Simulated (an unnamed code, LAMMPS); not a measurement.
# Liquid aqueous KCl at 298 K (187 atoms): from LDA to hybrid functionals

What does exact exchange change in liquid aqueous KCl at 298 K (187 atoms)?

Calculated with the unnamed code; Kohn-Sham DFT, PBE, PAW (set soft_2), plane waves.

### Step 1. The starting structure

The cell holds 187 atoms: 59 O, 118 H, 5 K and 5 Cl. Cell: a = 12.675 Å, b = 12.675 Å, c = 12.675 Å, α = 90.0°, β = 90.0°, γ = 90.0°. 59 H2O, 5 K+, 5 Cl- placed at random, at 1.17 g/cm³; overlaps pushed apart, then 10 ps at 398 K with Joung-Cheatham ions (J. Phys. Chem. B 112, 9020 (2008)); SPC/E water (Berendsen, Grigera and Straatsma, J. Phys. Chem. 91, 6269 (1987)). Snapshot after 20 ps at 298 K and fixed volume. The starting density is a measured one.

What the set-up can't give: The network of contacts between molecules at the start is that of the classical potential that made the cell, and needn't be the one that DFT or experiment would give. The functional has no dispersion term, which matters for the binding between molecules or layers. Only the Γ point is sampled, in a cell whose shortest periodic width is 13 Å.

### Step 2. Making the structure

A classical potential supplies the starting structure, since it reaches far longer times than DFT.

This step: classical MD, Joung-Cheatham ions (J. Phys. Chem. B 112, 9020 (2008)); SPC/E water (Berendsen, Grigera and Straatsma, J. Phys. Chem. 91, 6269 (1987)) (LAMMPS 22 Jul 2025 - Update 4).

in.lmp reads:

```
# liquid aqueous KCl
units real
atom_style full
boundary p p p
bond_style harmonic
angle_style harmonic
dihedral_style opls
improper_style harmonic
special_bonds lj 0 0 0.5 coul 0 0 0.75
read_data data.lmp
neigh_modify delay 0 every 1 check yes one 4000
comm_modify cutoff 12.0
timestep 0.5
thermo_style custom step time temp pe press density
thermo_modify norm yes
# push overlapping molecules apart
pair_style soft 2.6
pair_coeff * * 0.0
variable a equal ramp(1,60)
fix ad all adapt 1 pair soft a * * v_a
velocity all create 398 242330 mom yes dist gaussian
fix lim all nve/limit 0.03
fix lan all langevin 398 398 50 242331 zero yes
thermo 1000
run 3000 post no
unfix ad
pair_style lj/cut/coul/long 9.0
pair_modify mix arithmetic tail yes
pair_coeff 1 1 0.1553 3.1660   # O
pair_coeff 2 2 0.0000 1.0000   # H
pair_coeff 3 3 0.4297 2.8384   # K
pair_coeff 4 4 0.0128 4.8305   # Cl
kspace_style pppm 1.0e-4
thermo 100
# [... 17 lines left out ...]
compute msd all msd com yes
thermo 5000
fix md all nvt temp 298 298 100
run 20000 post no
print "== T298: mean square displacement over the hold $(c_msd[4]:%.2f) A^2"
unfix md
uncompute msd
write_dump all custom T298.dump id type xs ys zs modify sort id
```

Launch:

```bash
lmp -in in.lmp -log none -nocite
```

Numbers of over 12 decimals in the logs are rounded to 6 here.

The log of the run:

```text
LAMMPS (22 Jul 2025 - Update 4)
Reading data file ...
  orthogonal box = (0 0 0) to (12.67501 12.67501 12.67501)
  187 atoms
  orthogonal box = (0 0 0) to (12.67501 12.67501 12.67501)
  118 bonds
  59 angles
   Step          Time           Temp          PotEng         Press         Density
         0   0              398            0.1915646      8246.0802      1.1706999
      1000   500            379.4595       0.71437203     16737.602      1.1706999
      2000   1000           404.07186      0.64013556     32236.859      1.1706999
      3000   1500           381.10803      0.63568635     31909.787      1.1706999
PPPM initialization ...
  G vector (1/distance) = 0.30190749
  grid = 8 8 8
  estimated relative force accuracy = 6.9895131e-05
   Step          Time           Temp          PotEng         Press         Density
      3000   1500           381.10803      1.8130595      81166.685      1.1706999
      3100   1550           381.10803     -8.3274557     -4722.569       1.1706999
      3200   1600           381.10803     -8.5913714     -3139.3946      1.1706999
      3252   1626           381.10803     -8.6611932     -2295.749       1.1706999
Minimization stats:
  Stopping criterion = energy tolerance
  Energy initial, next-to-last, final =
      1.81305946209726  -8.66112723971331  -8.66119320043013
  Force two-norm initial, final = 1314.8383 5.6573834
  Iterations, force evaluations = 252 478
   Step          Time           Temp          PotEng         Press         Density
         0   0              398           -8.6611932     -2085.5089      1.1706999
      1000   500            336.44009     -7.4222348      6237.7831      1.1706999
      2000   1000           389.08388     -7.5413844      6391.5121      1.1706999
   Step          Time           Temp          PotEng         Press         Density
      2000   1000           569.83939     -7.9170874     -2938.573       1.1706999
[... 5 lines left out ...]
   Step          Time           Temp          PotEng         Press         Density
[... 4 lines left out ...]
   Step          Time           Temp          PotEng         Press         Density
[... 2 lines left out ...]
     25000   24000          259.00714     -8.0367156      400.28117      1.1706999
     30000   29000          286.35998     -8.0137802     -785.12166      1.1706999
     35000   34000          305.04905     -8.070963      -420.73807      1.1706999
     37000   36000          306.06551     -7.9881657      2922.5958      1.1706999
== T298: mean square displacement over the hold 25.52 A^2
```

The input also reads data.lmp (atoms, bonds and types; not printed here).

### Step 3. Plane-wave single point

The first run fixes the reference, at a cutoff of 420 eV.

input.yaml reads:

```yaml
crystal:
  lattice:
    - [12.67501, 0.0, 0.0]
    - [0.0, 12.67501, 0.0]
    - [0.0, 0.0, 12.67501]
  atoms:
    - { symbol: O, position: [0.31274, 0.34962, 0.3831] }
    - { symbol: H, position: [0.30259, 0.42008, 0.41711] }
    - { symbol: H, position: [0.38793, 0.32714, 0.39112] }
    - { symbol: O, position: [0.08467, 0.50114, 0.18114] }
    - { symbol: H, position: [0.09239, 0.57849, 0.16767] }
    - { symbol: H, position: [0.01038, 0.47914, 0.16626] }
    - { symbol: O, position: [0.36447, 0.87077, 0.1202] }
    - { symbol: H, position: [0.35818, 0.94712, 0.10136] }
    - { symbol: H, position: [0.29242, 0.83952, 0.12777] }
    - { symbol: O, position: [0.3538, 0.19119, 0.87705] }
    - { symbol: H, position: [0.42746, 0.21129, 0.85716] }
    - { symbol: H, position: [0.30668, 0.25413, 0.87048] }
    - { symbol: O, position: [0.86776, 0.39827, 0.10883] }
    - { symbol: H, position: [0.85679, 0.40357, 0.18678] }
    - { symbol: H, position: [0.88025, 0.32291, 0.0891] }
    - { symbol: O, position: [0.16827, 0.11731, 0.77192] }
    - { symbol: H, position: [0.11008, 0.11455, 0.82513] }
    - { symbol: H, position: [0.23685, 0.13054, 0.80861] }
    - { symbol: O, position: [0.22434, 0.37137, 0.8422] }
    - { symbol: H, position: [0.23572, 0.40298, 0.91359] }
    - { symbol: H, position: [0.14783, 0.3757, 0.82342] }
    - { symbol: O, position: [0.38145, 0.89191, 0.88332] }
    - { symbol: H, position: [0.37425, 0.95086, 0.93525] }
    - { symbol: H, position: [0.31014, 0.87203, 0.85605] }
    - { symbol: O, position: [0.54337, 0.38136, 0.66965] }
    - { symbol: H, position: [0.58328, 0.39493, 0.60296] }
    - { symbol: H, position: [0.56836, 0.31388, 0.70198] }
    - { symbol: O, position: [0.07243, 0.91656, 0.50012] }
    - { symbol: H, position: [0.06368, 0.88577, 0.42801] }
    - { symbol: H, position: [0.11896, 0.86967, 0.54326] }
    - { symbol: O, position: [0.67466, 0.0751, 0.03616] }
    - { symbol: H, position: [0.67801, 0.99703, 0.0253] }
    [... 149 atom lines left out ...]
    - { symbol: K, position: [0.53734, 0.97184, 0.7627] }
    - { symbol: Cl, position: [0.31704, 0.55996, 0.50561] }
    - { symbol: Cl, position: [0.5986, 0.21075, 0.82114] }
    - { symbol: Cl, position: [0.17237, 0.73111, 0.17438] }
    - { symbol: Cl, position: [0.69869, 0.45956, 0.48166] }
    - { symbol: Cl, position: [0.68031, 0.85053, 0.96911] }
kpoints:
  mp_grid: { grid: [1, 1, 1] }
hamiltonian:
  xc: pbe
scf:
  occupations: { method: fermi_dirac, width: 0.025 }
output:
  forces: true
  stress: true
  populations: true
  dos:
    method: { smearing: { sigma: 0.08 } }
    de: 0.1
    projected: { site_lists: { Cl: [Cl], H: [H], K: [K], O: [O] } }
  eigenvalues: true
  write_density: true
  write_potential: true
  volumetric_format: npy
```

Launch:

```bash
dft run input.yaml --threads 5 --pin off --max-ram 81920MiB --backend cuda --events-out ev --progress --plain --runs-dir out
```

The log of the run:

```text
Engine: dft, x86_64-unknown-linux-gnu
Pseudopotentials: kind: paw
Pseudopotential: O, paw, valence charge 6, recommended cutoff 420 eV (normal), O.paw
Pseudopotential: H, paw, valence charge 1, recommended cutoff 420 eV (normal), H.paw
Pseudopotential: K, paw, valence charge 9, recommended cutoff 420 eV (normal), K.paw
Pseudopotential: Cl, paw, valence charge 7, recommended cutoff 420 eV (normal), Cl.paw
[... 5 lines on functional and potentials left out ...]
device memory: the entry about to start is reckoned to put 5.3 GiB on a device that reports 55.2 GiB free
GPU FFT provider: cuFFT
GPU libraries: cuBLAS 13.8.2, cuFFT 12.4.0, cuSOLVER 12.3.4
Crystal: 187 atoms, lattice volume = 2036.315 Å³
Basis set: ecut = 420 eV, 39607 PW (Γ), exchange–correlation on 180×180×180 points (8 copies of the dense FFT grid, shifted against one another)
Bands: 463, of which v1, the nominal top of the filled ones, is band 276 counted from 1 (275 counted from 0)
Symmetry: 1 space group operations
Space group: P1 (ITA 1), of the structure as read, at distance tolerance 1.3e-4 Å
k-points: 1
[... 9 lines on functional and potentials left out ...]
Initial density: superposition of atomic densities (neutral atoms: chi_scale 0, normalization atom), corrected by the library's trained network
Initial wavefunctions: pseudopotential atomic-orbital guess
GPU buffer pool allocated for 729000 grid points (all kernels)
GPU transforms: local potential and band sums: pruned to the plane-wave sphere, on 90×90×90
Functional: x = pbe(κ = 0.804, μ = 0.219515), c = pbe(β = 0.066725)
SCF iter   1: F=—  HF=-48478.970967 eV  |F-HF|=—  |Δ(HF+E_count)|=         —  Δρ=2.91e-3  dr2=2.25e-1  ethr=1.77e-3  ⟨swp⟩=6.0  Hψ=2158  notcnv=0  defer=103
preconditioner: auto → Resta (q_TF=auto, 2.195 Å⁻¹)  ε∞=2.3  [insulator: Δε(μ)=3.743 eV  Ē_g=17.131 eV  σ=0.025 eV  W_gap=1.00  n_scr=364 (ndim 8)  ℏωp=19.2 eV  f_vac=0.244  D(μ)=0.00/eV (n_scr^D=0)  ε∞_Penn≈2.3]
SCF iter   2: F=—  HF=-48478.864915 eV  |F-HF|=—  |Δ(HF+E_count)|=   1.06e-1  Δρ=1.48e-3  dr2=5.13e-2  ethr=4.08e-5  ⟨swp⟩=2.0  Hψ=692  notcnv=0  defer=183
SCF iter   3: F=—  HF=-48478.830371 eV  |F-HF|=—  |Δ(HF+E_count)|=   3.45e-2  Δρ=6.30e-4  dr2=1.38e-2  ethr=9.29e-6  ⟨swp⟩=2.0  Hψ=554  notcnv=0  defer=183
SCF iter   4: F=—  HF=-48478.825722 eV  |F-HF|=—  |Δ(HF+E_count)|=   4.65e-3  Δρ=1.98e-4  dr2=9.39e-4  ethr=2.50e-6  ⟨swp⟩=2.0  Hψ=548  notcnv=0  defer=183
SCF iter   5: F=—  HF=-48478.825226 eV  |F-HF|=—  |Δ(HF+E_count)|=   4.96e-4  Δρ=9.94e-5  dr2=1.70e-4  ethr=1.70e-7  ⟨swp⟩=2.0  Hψ=548  notcnv=0  defer=183
SCF iter   6: F=—  HF=-48478.825219 eV  |F-HF|=—  |Δ(HF+E_count)|=   6.49e-6  Δρ=3.59e-5  dr2=1.93e-5  ethr=3.08e-8  ⟨swp⟩=3.0  Hψ=549  notcnv=0  defer=183
SCF iter   7: F=—  HF=-48478.826887 eV  |F-HF|=—  |Δ(HF+E_count)|=   1.67e-3  Δρ=8.05e-6  dr2=1.22e-6  ethr=3.49e-9  ⟨swp⟩=2.0  Hψ=730  notcnv=0  defer=183
SCF iter   8: F=—  HF=-48478.826888 eV  |F-HF|=—  |Δ(HF+E_count)|=   1.12e-6  Δρ=4.12e-6  dr2=2.89e-7  ethr=2.21e-10  ⟨swp⟩=2.0  Hψ=551  notcnv=0  defer=183
SCF iter   9: F=-48478.826888 eV  HF=-48478.826888 eV  |F-HF|=1.65e-9  |Δ(HF+E_count)|=   1.24e-8  Δρ=1.15e-6  dr2=2.30e-8  ethr=1.81e-11  ⟨swp⟩=24.0  Hψ=5229  notcnv=0
SCF 1 converged in 9 iterations: F = -48478.826888 eV  dr2 = 2.30e-8
  greatest PAW one-centre occupation: 0.988 electrons in one spin orbital (limit 2), on the K atom at site 179 (counted from 0), in its partial waves of l = 0
WARN: The input density's exchange-correlation potential varies sharply where the density is thin. Do not read a vacuum level from v_tot or v_xc, or from such a field of the output density. On a cell that repeats whose density bears no net charge and no dipole along the vacuum's axis use v_es (v_loc + v_h of the components); [...]
SCF converged after 9 iterations
Free energy (F): -48478.826888 eV
Harris-Foulkes:  -48478.826888 eV  (|F-HF|=1.65e-9)
Internal energy: -48478.826888 eV  (E = F + TS)
E sigma→0 (E₀):  -48478.826888 eV
Fermi energy:    0.474451 eV
--- Per-component energies (eV) ---
  E_band       = -5122.228357
  E_kinetic    = 13997.473832
  E_local      = -41727.270436  (includes V_loc(G=0)·N_el)
  E_nonlocal   = 3240.390196
  E_hartree    = 15000.450030
  E_xc         = -6572.610772
  E_vxc        = -8286.044882  (∫ρ·V_xc dr)
  E_paw        = -16624.546096  (= ΣΔE_a)
  E_vpaw       = -2347.681698  (= ΣTr[D̂ρ^β])
  E_aug_tail   = 0.010759  (compensation charges beyond the density's cutoff)
  E_ewald      = -15792.724400
  E_smearing   = -0.000000  (= −TS)
  E_closure    = -0.000000  (closes the sum)
  Σ components = -48478.826888   (vs F -48478.826888, Δ=0.00e0)
--- Forces (eV/Å), atoms counted from 1 ---
  atom   1  O      0.11868490     0.39639595    -0.23870106
  atom   2  H      0.65444131    -0.59726140    -0.23722317
  atom   3  H     -0.40194854     0.45783043     0.50464122
  atom   4  O     -0.92422019     0.10744496     0.35432429
  atom   5  H     -0.03694445    -0.42119206    -0.04214826
  atom   6  H      0.62604505     0.24687627    -0.36122514
  atom   7  O     -0.52388080     0.08063993     0.30528332
  atom   8  H     -0.20454644    -0.84736889    -0.00364459
  atom   9  H      0.68564353     0.57088131    -0.03420824
  atom  10  O      0.19985693    -0.16790493    -0.01747102
  atom  11  H     -0.99885503    -0.16215190     0.13763513
  atom  12  H      0.48782828    -0.12747218    -0.04562115
  atom  13  O      0.23039078     0.42222531    -0.19438250
  atom  14  H     -0.06830969    -0.84488007    -0.65503001
[...]
atom 186  Cl     0.24682720     0.13333172     0.23488740
  atom 187  Cl     0.45738974    -0.05527528    -0.24806368
  max |Σ_I F_I| component: 1.96e-5 eV/Å
--- Stress (GPa, compression-positive) ---
       -1.200950       0.417236      -0.397350
        0.417236      -1.349118       0.083431
       -0.397350       0.083431      -1.148804
  P = ⅓ Tr σ = -1.2330 GPa (-12.330 kbar)
--- Band table (eV) ---
  k-point 0: bands = ["-29.0833", "-28.7405", "-28.3774", "-27.9408", [... 447 levels ...], "10.8294", "10.8639", "10.8780", "10.9012", "10.9205", "10.9991", "11.0056", "11.0319", "11.0751", "11.0984", "11.1093", "11.1574"]
--- Löwdin populations: 187 sites ---
  site symbol       q [e]
     0      O      6.6691
     1      H      0.6485
     2      H      0.6179
[...]
186     Cl      7.5310
  spilling = 0.009877 (of n_electrons = 552.000000)
```

Elapsed: 3 s, on 1 × NVIDIA H100 80GB HBM3 with 5 threads of AMD EPYC 7R13 (Zen 3), shared host; peak memory 1.3 GiB; 5.5 s of CPU time.

That memory is the host's; the program planned up to 5.3 GiB on the GPU.

The program notes that the exchange-correlation potential is rough where the density is thin.

Numbers from this run:

```yaml
free_energy: -48478.8269 eV
free_energy_per_atom: -259.2451 eV/atom
scf_cycles: 9
pressure: -1.233 GPa
r_m_s_force_component: 0.5489 eV/Å
longest_force: 1.785 eV/Å
fermi_energy: 0.4745 eV
spacing_of_highest_filled_and_lowest_empty_level: 3.716 eV
spilling_of_the_projection: 0.009877
```

The r.m.s. force component of 0.55 eV/Å and the pressure of -1.2 GPa set the scale for the differences below.

(Part 1 of 4 ends here.)

[Logs are printed without paths, hosts, clocks, repeated set-up lines and the standing remarks that a program may print on its own settings, such as how far it seeks lower states.]

[Hosts, paths, dates, database ids (printed as entryN), source tags and the programs' standing remarks are cut or masked in the printed files.]
